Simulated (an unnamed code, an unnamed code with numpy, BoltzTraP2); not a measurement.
# Band extrema and thermoelectric coefficients of AgCl, part 3 of 4

Wanted: the gap, valleys, effective masses and constant-relaxation-time transport of AgCl.

unnamed code; DFT LDA, scalar-relativistic, plane waves, PAW.

So far. Step 6 (Band mesh and path): On this path the gap is indirect, 0.27 eV, with the valence top between Σ0 and Γ and the conduction bottom at Γ. The least direct gap is 1.85 eV. Step 9 (Curvature at the band edges): The refined gap is 0.274 eV, 4 meV under the value on the ground-state mesh, which misses an extremum.

### Step 10. Transport from the interpolated bands

Boltzmann transport with one relaxation time: doping only moves the chemical potential, and τ drops out of the Seebeck and Hall coefficients.

This step: DFT LDA, scalar-relativistic, plane waves, PAW (unnamed code with numpy post-processing).

This step gave:

| Item | Value |
| --- | --- |
| hole density-of-states mass at 300 K | 2.4 m_e, all valleys |
| electron density-of-states mass at 300 K | 0.247 m_e, all valleys; rough where light |
| gap used | 0.2744 eV |

Rigid bands, constant relaxation time; rows that the mesh does not resolve are left out. Transport, by row, the first 40 of 46 rows:

```
T (K)  doping (cm^-3, + holes)  mu - E_VBM (eV)  S x (uV/K)  S y (uV/K)  S z (uV/K)  sigma/tau x (1/(Ω m s))  sigma/tau y (1/(Ω m s))  sigma/tau z (1/(Ω m s))  kappa_e/tau x (W/(m K s))  kappa_e/tau y (W/(m K s))  kappa_e/tau z (W/(m K s))  S² sigma/tau x (W/(m K² s))  S² sigma/tau y (W/(m K² s))  S² sigma/tau z (W/(m K² s))  R_H, B along z (cm³/C)  Lorenz number (1e-8 V²/K²)  conductivity mass (m_e)  minority/majority carriers  mean S with tau ~ 1/DOS (uV/K)
  300                 -1.00e21            1.382          -9        -8.1        -7.6                  8.02e19                  4.68e19                  7.19e19                    5.97e14                    3.41e14                    5.33e14                       6.48e9                       3.06e9                       4.16e9                -0.00617                        2.47                    0.425                    5.70e-25                               0
  300                 -3.00e20           0.8496       -19.7       -18.4       -20.3                  3.08e19                  1.91e19                  2.92e19                    2.29e14                    1.39e14                    2.15e14                      1.19e10                       6.50e9                      1.21e10                 -0.0208                        2.46                    0.321                    1.70e-15                            -7.7
  300                 -1.00e20           0.5703       -36.6       -36.5         -36                  1.17e19                  7.22e18                  1.15e19                    8.45e13                    5.16e13                    8.05e13                      1.57e10                       9.60e9                      1.49e10                 -0.0624                        2.37                    0.278                    2.50e-10                           -20.4
  300                 -3.00e19            0.409       -74.9       -75.8       -74.1                  3.80e18                  2.30e18                  3.75e18                    2.56e13                    1.54e13                    2.49e13                      2.13e10                      1.32e10                      2.06e10                  -0.208                        2.23                    0.257                     4.20e-7                             -47
  300                 -1.00e19           0.3325      -136.2        -137      -135.9                  1.31e18                  7.86e17                  1.30e18                    8.03e12                    4.85e12                    7.90e12                      2.43e10                      1.48e10                      2.40e10                  -0.623                        2.04                    0.249                     2.40e-5                           -99.5
  300                 -3.00e18           0.2824      -224.3      -225.4      -224.1                  3.99e17                  2.38e17                  3.94e17                    2.33e12                    1.38e12                    2.31e12                      2.01e10                      1.21e10                      1.98e10                   -2.08                        1.94                    0.246                     5.60e-4                          -180.7
  300                 -1.00e18           0.2484      -311.3      -314.7      -310.6                  1.34e17                  8.01e16                  1.33e17                    8.85e11                    4.54e11                    9.16e11                      1.30e10                       7.93e9                      1.28e10                   -6.18                        2.16                    0.245                      0.0062                          -266.8
  300                 -1.00e17           0.1962        -366      -474.5      -330.2                  2.14e16                  1.18e16                  2.18e16                    1.00e12                    8.26e10                    1.27e12                       2.87e9                       2.65e9                       2.38e9                   -38.7                        14.3                        -                        0.32                          -425.4
  300                  1.00e17           0.1667        52.4        -539       154.3                  1.19e16                  3.90e15                  1.38e16                    1.68e12                    7.37e10                    1.91e12                     32600000                       1.13e9                       3.28e8                   -67.6                        41.3                        -                        0.32                          -492.8
  300                  1.00e18            0.117         575       -10.1       574.6                  3.86e16                  1.32e15                  5.21e16                    7.40e11                    1.60e11                    7.82e11                      1.28e10                       135000                      1.72e10                   -5.56                        6.09                    0.925                      0.0069                             5.2
  300                  3.00e18           0.0885       509.8       329.7       501.6                  1.13e17                  2.45e15                  1.53e17                    8.89e11                    9.39e10                    1.03e12                      2.93e10                       2.67e8                      3.85e10                    1.35                        2.51                    0.947                     7.70e-4                           362.1
  300                  1.00e19           0.0567       410.2       312.7       400.9                  3.74e17                  7.40e15                  5.08e17                    2.46e12                    6.46e10                    2.96e12                      6.30e10                       7.24e8                      8.16e10                   0.598                        2.05                    0.951                     6.80e-5                           351.7
  300                  3.00e19           0.0264       317.8       229.8       308.1                  1.12e18                  2.04e16                  1.52e18                    7.35e12                    1.27e11                    8.86e12                      1.13e11                       1.08e9                      1.44e11                   0.203                        2.05                    0.954                     7.00e-6                           268.2
  300                  1.00e20          -0.0117         221       144.6       210.1                  3.74e18                  5.30e16                  5.00e18                    2.58e13                    4.25e11                    3.09e13                      1.83e11                       1.11e9                      2.21e11                  0.0579                        2.17                    0.962                     4.80e-7                           171.7
  300                  3.00e20          -0.0598       148.6       135.5       134.8                  1.14e19                  1.06e17                  1.46e19                    8.75e13                    1.28e12                    1.03e14                      2.52e11                       1.94e9                      2.66e11                  0.0151                        2.45                    0.969                     2.50e-8                            86.3
  300                  1.00e21          -0.1405         101       123.1        89.5                  4.24e19                  4.74e17                  4.74e19                    2.92e14                    3.10e12                    3.31e14                      4.33e11                       7.18e9                      3.79e11                 0.00281                        2.31                    0.937                    3.30e-10                            42.5
  600                 -3.00e20           0.8445       -37.1       -36.7       -35.8                  3.08e19                  1.90e19                  2.91e19                    4.40e14                    2.70e14                    4.15e14                      4.25e10                      2.55e10                      3.73e10                 -0.0207                        2.37                    0.321                     7.50e-8                           -15.2
  600                 -1.00e20           0.5623       -70.5       -71.2       -69.4                  1.16e19                  7.14e18                  1.13e19                    1.57e14                    9.61e13                    1.51e14                      5.79e10                      3.62e10                      5.42e10                 -0.0623                        2.25                    0.282                     5.20e-5                           -41.2
  600                 -3.00e19           0.3929      -132.8      -135.4      -131.2                  3.74e18                  2.27e18                  3.67e18                    4.95e13                    2.80e13                    4.89e13                      6.60e10                      4.16e10                      6.33e10                  -0.207                        2.18                    0.263                      0.0046                             -94
  600                 -1.00e19           0.3047      -187.1      -208.7      -181.9                  1.40e18                  8.26e17                  1.38e18                    3.25e13                    9.84e12                    3.48e13                      4.89e10                      3.60e10                      4.57e10                  -0.567                        3.56                        -                       0.071                          -161.6
  600                 -3.00e18           0.2543      -164.7      -267.4      -145.6                  7.23e17                  3.89e17                  7.31e17                    4.57e13                    4.97e12                    5.07e13                      1.96e10                      2.78e10                      1.55e10                    -1.1                        9.16                        -                         0.4                          -217.7
  600                 -1.00e18           0.2375      -118.7      -288.4         -91                  5.98e17                  2.95e17                  6.15e17                    5.37e13                    4.09e12                    5.92e13                       8.43e9                      2.45e10                       5.09e9                   -1.33                        12.9                        -                        0.74                          -237.9
  600                 -1.00e17           0.2299       -87.9      -297.7       -56.2                  5.57e17                  2.60e17                  5.78e17                    5.74e13                    3.80e12                    6.29e13                       4.30e9                      2.30e10                       1.83e9                   -1.43                        14.8                        -                        0.97                          -246.9
  600                  1.00e17           0.2282       -80.2      -299.7       -47.7                  5.49e17                  2.52e17                  5.71e17                    5.82e13                    3.74e12                    6.37e13                       3.53e9                      2.27e10                       1.30e9                   -1.45                        15.3                        -                        0.97                          -248.8
  600                  1.00e18           0.2209       -42.3      -308.5        -6.6                  5.20e17                  2.23e17                  5.47e17                    6.15e13                    3.53e12                    6.66e13                       9.32e8                      2.12e10                     24000000                   -1.53                          17                        -                        0.74                          -257.2
  600                  3.00e18           0.2055        53.2      -325.1        92.1                  4.86e17                  1.71e17                  5.25e17                    6.62e13                    3.28e12                    7.02e13                       1.37e9                      1.81e10                       4.45e9                   -1.62                        19.7                        -                        0.42                          -272.9
  600                  1.00e19           0.1659       301.9      -341.3       320.3                  5.77e17                  8.74e16                  6.67e17                    5.96e13                    3.71e12                    5.99e13                      5.26e10                      1.02e10                      6.84e10                   -1.29                        15.4                        -                       0.095                          -285.4
  600                  3.00e19           0.1124       395.5      -173.9       385.5                  1.26e18                  4.53e16                  1.51e18                    4.02e13                    5.82e12                    4.14e13                      1.98e11                       1.37e9                      2.25e11                  -0.381                        5.17                     0.91                       0.013                            -125
  600                  1.00e20           0.0465       328.5         204       312.4                  4.04e18                  5.80e16                  4.82e18                    5.90e13                    4.99e12                    6.61e13                      4.36e11                       2.41e9                      4.70e11                -0.00126                        2.43                     0.95                      0.0011                             155
  600                  3.00e20          -0.0219       244.4       258.2       228.9                  1.22e19                  1.47e17                  1.42e19                    1.56e14                    4.43e12                    1.78e14                      7.32e11                       9.80e9                      7.46e11                  0.0076                        2.12                    0.952                     9.70e-5                           155.1
  600                  1.00e21          -0.1182       157.7       203.8       147.3                  4.26e19                  5.42e17                  4.63e19                    4.94e14                    1.06e13                    5.53e14                      1.06e12                      2.25e10                      1.00e12                 0.00144                        1.97                    0.946                     4.50e-6                            98.1
  900                 -3.00e20            0.836       -55.4       -54.5       -53.3                  3.05e19                  1.88e19                  2.88e19                    6.35e14                    3.85e14                    5.95e14                      9.36e10                      5.57e10                      8.19e10                 -0.0207                         2.3                    0.325                     3.80e-5                           -23.7
  900                 -1.00e20           0.5491       -99.8      -101.9       -97.9                  1.15e19                  7.05e18                  1.11e19                    2.36e14                    1.35e14                    2.28e14                      1.15e11                      7.32e10                      1.06e11                  -0.062                        2.25                    0.287                      0.0046                           -62.4
  900                 -3.00e19           0.3794      -136.7      -169.6      -130.9                  4.28e18                  2.51e18                  4.20e18                    1.76e14                    4.67e13                    1.82e14                      8.01e10                      7.22e10                      7.19e10                  -0.176                        4.09                        -                        0.12                          -122.6
  900                 -1.00e19           0.3149       -99.3      -208.7       -85.7                  2.77e18                  1.45e18                  2.76e18                    2.38e14                    2.96e13                    2.50e14                      2.73e10                      6.33e10                      2.03e10                  -0.274                        8.23                        -                        0.49                          -159.7
  900                 -3.00e18           0.2924       -60.4      -223.3       -42.9                  2.44e18                  1.18e18                  2.46e18                    2.70e14                    2.60e13                    2.82e14                       8.91e9                      5.87e10                       4.53e9                  -0.312                        10.6                        -                        0.81                          -174.3
  900                 -1.00e18           0.2861       -46.4      -227.3       -27.8                  2.37e18                  1.11e18                  2.40e18                    2.79e14                    2.53e13                    2.90e14                       5.10e9                      5.72e10                       1.86e9                  -0.321                        11.2                        -                        0.93                          -178.3
  900                 -1.00e17           0.2834       -39.7      -229.1       -20.7                  2.34e18                  1.08e18                  2.38e18                    2.82e14                    2.50e13                    2.94e14                       3.69e9                      5.66e10                       1.02e9                  -0.325                        11.5                        -                        0.99                          -180.1
  900                  1.00e17           0.2828       -38.2      -229.5       -19.1                  2.33e18                  1.07e18                  2.37e18                    2.83e14                    2.49e13                    2.95e14                       3.41e9                      5.64e10                       8.67e8                  -0.326                        11.6                        -                        0.99                          -180.5
  900                  1.00e18             0.28       -31.3      -231.2       -11.8                  2.31e18                  1.04e18                  2.35e18                    2.87e14                    2.46e13                    2.98e14                       2.26e9                      5.57e10                       3.26e8                  -0.329                        11.9                        -                        0.93                          -182.3
```

Mean of the diagonal. Table of Seebeck coefficient by p-type doping:

```
p-type doping (cm^-3)  300 K (μV/K)  600 K (μV/K)  900 K (μV/K)
               1.0e17          -111          -142         -95.6
               1.0e18           380          -119         -91.4
               3.0e18           447         -59.9         -81.7
               1.0e19           375          93.6         -44.2
               3.0e19           285           202          52.5
               1.0e20           192           282           168
               3.0e20           140           244           253
               1.0e21           104           170           225
```

Density of states against energy, zero at the valence-band maximum; read off at these points:

```
energy (eV)  density of states (states/eV/cell)
      -1.50                                5.35
      -1.48                                 5.6
      -1.40                                4.79
      -1.30                                3.95
      -1.20                                3.89
      -1.10                                3.58
      -1.00                                3.77
      -0.90                                3.80
      -0.80                                4.46
      -0.78                                4.63
      -0.70                                3.74
      -0.60                                2.86
      -0.50                                2.08
      -0.40                                1.63
      -0.30                                1.45
      -0.20                                1.32
      -0.10                               0.439
       0.00                               0.056
       0.10                                   0
       0.20                                   0
       0.30                             0.00900
       0.40                               0.025
       0.50                               0.028
       0.60                              0.0490
       0.70                              0.0440
       0.80                               0.056
       0.90                               0.067
       1.00                               0.079
       1.10                               0.084
       1.20                               0.107
       1.30                               0.119
       1.40                               0.118
       1.50                               0.171
       1.60                               0.192
       1.70                               0.217
```

The hot, lightly doped rows show conduction by both carriers. Its onset is set by the gap, which a semilocal level does not get right.

Settings: bands on 14×14×12 points, 2399 star functions (5 a point), sums on 88×88×77; no shift of the gap.

The thermal density-of-states mass of electrons, 0.25 mₑ, agrees with 0.24 mₑ from the curvature and the valley count.

Measured cost of this study's runs, whether or not they are used above (unnamed code, LDA), all on 2 threads of Intel Xeon Platinum 8488C (Sapphire Rapids), shared host:

| run | runs | wall time |
| --- | --- | --- |
| SCF | 1 | 3.4 s |
| cell relaxation | 3 | 21 to 64 s each |
| SCF, dense-mesh levels and bands, from a saved state | 1 | 20 s |
| SCF and states at listed k-points, from a saved state | 3 | 6.3 to 12 s each |

(Continued in part 4 of 4.)

[Launcher and loader lines and one remark on files are left out of these logs.]

[Logs are printed without paths, hosts, clocks, repeated set-up lines and the standing remarks that a program may print on its own settings, such as how far it seeks lower states.]

[Hosts, paths, dates, database ids (printed as entryN), source tags and the programs' standing remarks are cut or masked in the printed files.]
